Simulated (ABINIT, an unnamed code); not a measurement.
Two runs on CdS (Greenockite).

The database entry behind the starting cell differs from later determinations by our own check (about 0.35 % long), so it need not match the best structure at ambient conditions.

Symmetry: P6_3mc, No. 186, hexagonal system. Conventional cell: a = 4.150 Å, b = 4.150 Å, c = 6.737 Å, α = 90.00°, β = 90.00°, γ = 120.00°. Cd has 4 S at 2.53 to 2.54 Å nearest. Nearest to S lie 4 Cd at 2.53 to 2.54 Å. Farther neighbours and most contacts between anions are not listed.

```
Cd S
1.0
     4.15000    0.00000    0.00000
    -2.07500    3.59401    0.00000
     0.00000    0.00000    6.73700
Cd S
2 2
Direct
  0.33333 0.66667 0.00000
  0.66667 0.33333 0.50000
  0.33333 0.66667 0.37500
  0.66667 0.33333 0.87500
```

The cell and positions come from the Crystallography Open Database and are kept as given unless a step says otherwise.

The first (ABINIT, G0W0 on PBE, norm-conserving files, 3×3×2 mesh, 192 bands, screening to 141.5 eV, Godby-Needs plasmon pole) moved the gap on the mesh from 1.18 eV to 2.02 eV.

Q: What gap does the second give (ABINIT, G0W0 on PBE, norm-conserving files, 3×3×2 mesh, 192 bands, screening to 141.5 eV, Engel-Farid plasmon pole)?

1.97 eV, that is −0.05 eV from the first. These two treatments agree here; that need not hold for other pole counts or grids.

In the G0W0 run levels were corrected at 1 k point alone, so a gap called «on the mesh» is the least over those, and an edge elsewhere would be missed.

The 3×3×2 mesh is coarse for this cell, which bears on the long-range parts of exchange and screening.

Measured cost of this study's runs, whether or not they are used above (ABINIT, PBE, CdS, 4 atoms, cutoff 47 Ha), all on 4 MPI ranks of Arm Neoverse V1, shared host:

| run | k-mesh | bands | screening cutoff | frequencies | runs | wall time |
| --- | --- | --- | --- | --- | --- | --- |
| SCF | 3×3×4 | – | – | – | 1 | 54 s |
| states at fixed density | 3×3×2 | 475 | – | – | 1 | 18 min |
| screening | 3×3×2 | 192 | 5.2 Ha | plasmon pole | 1 | 94 s |
| G0W0 self-energy | 3×3×2 | 192 | 5.2 Ha | plasmon pole | 2 | 8.2 to 12 s each |

Each time is that of one step. Some steps read the files of earlier runs, which need not all be listed here.

[Paths, hosts, dates, memory and timing lines, banners, echoed tables and standing remarks are left out of the program output.]

[Logs are printed without paths, hosts, clocks, repeated set-up lines and the standing remarks that a program may print on its own settings, such as how far it seeks lower states.]

[Runs of the session that timed out or met a known fault of the program may be left out.]

[Hosts, paths, dates, database ids (printed as entryN), source tags and the programs' standing remarks are cut or masked in the printed files.]

[G0W0 gaps are taken among the corrected bands and points alone; a level outside them can change the order at an edge.]

[Where the unnamed code stands beside ABINIT at settings called matched, ABINIT's density can come from a denser mesh and the files from another edition; pairs whose starting gaps differed by over 0.03 eV were left out, so agreement reads better than it is.]
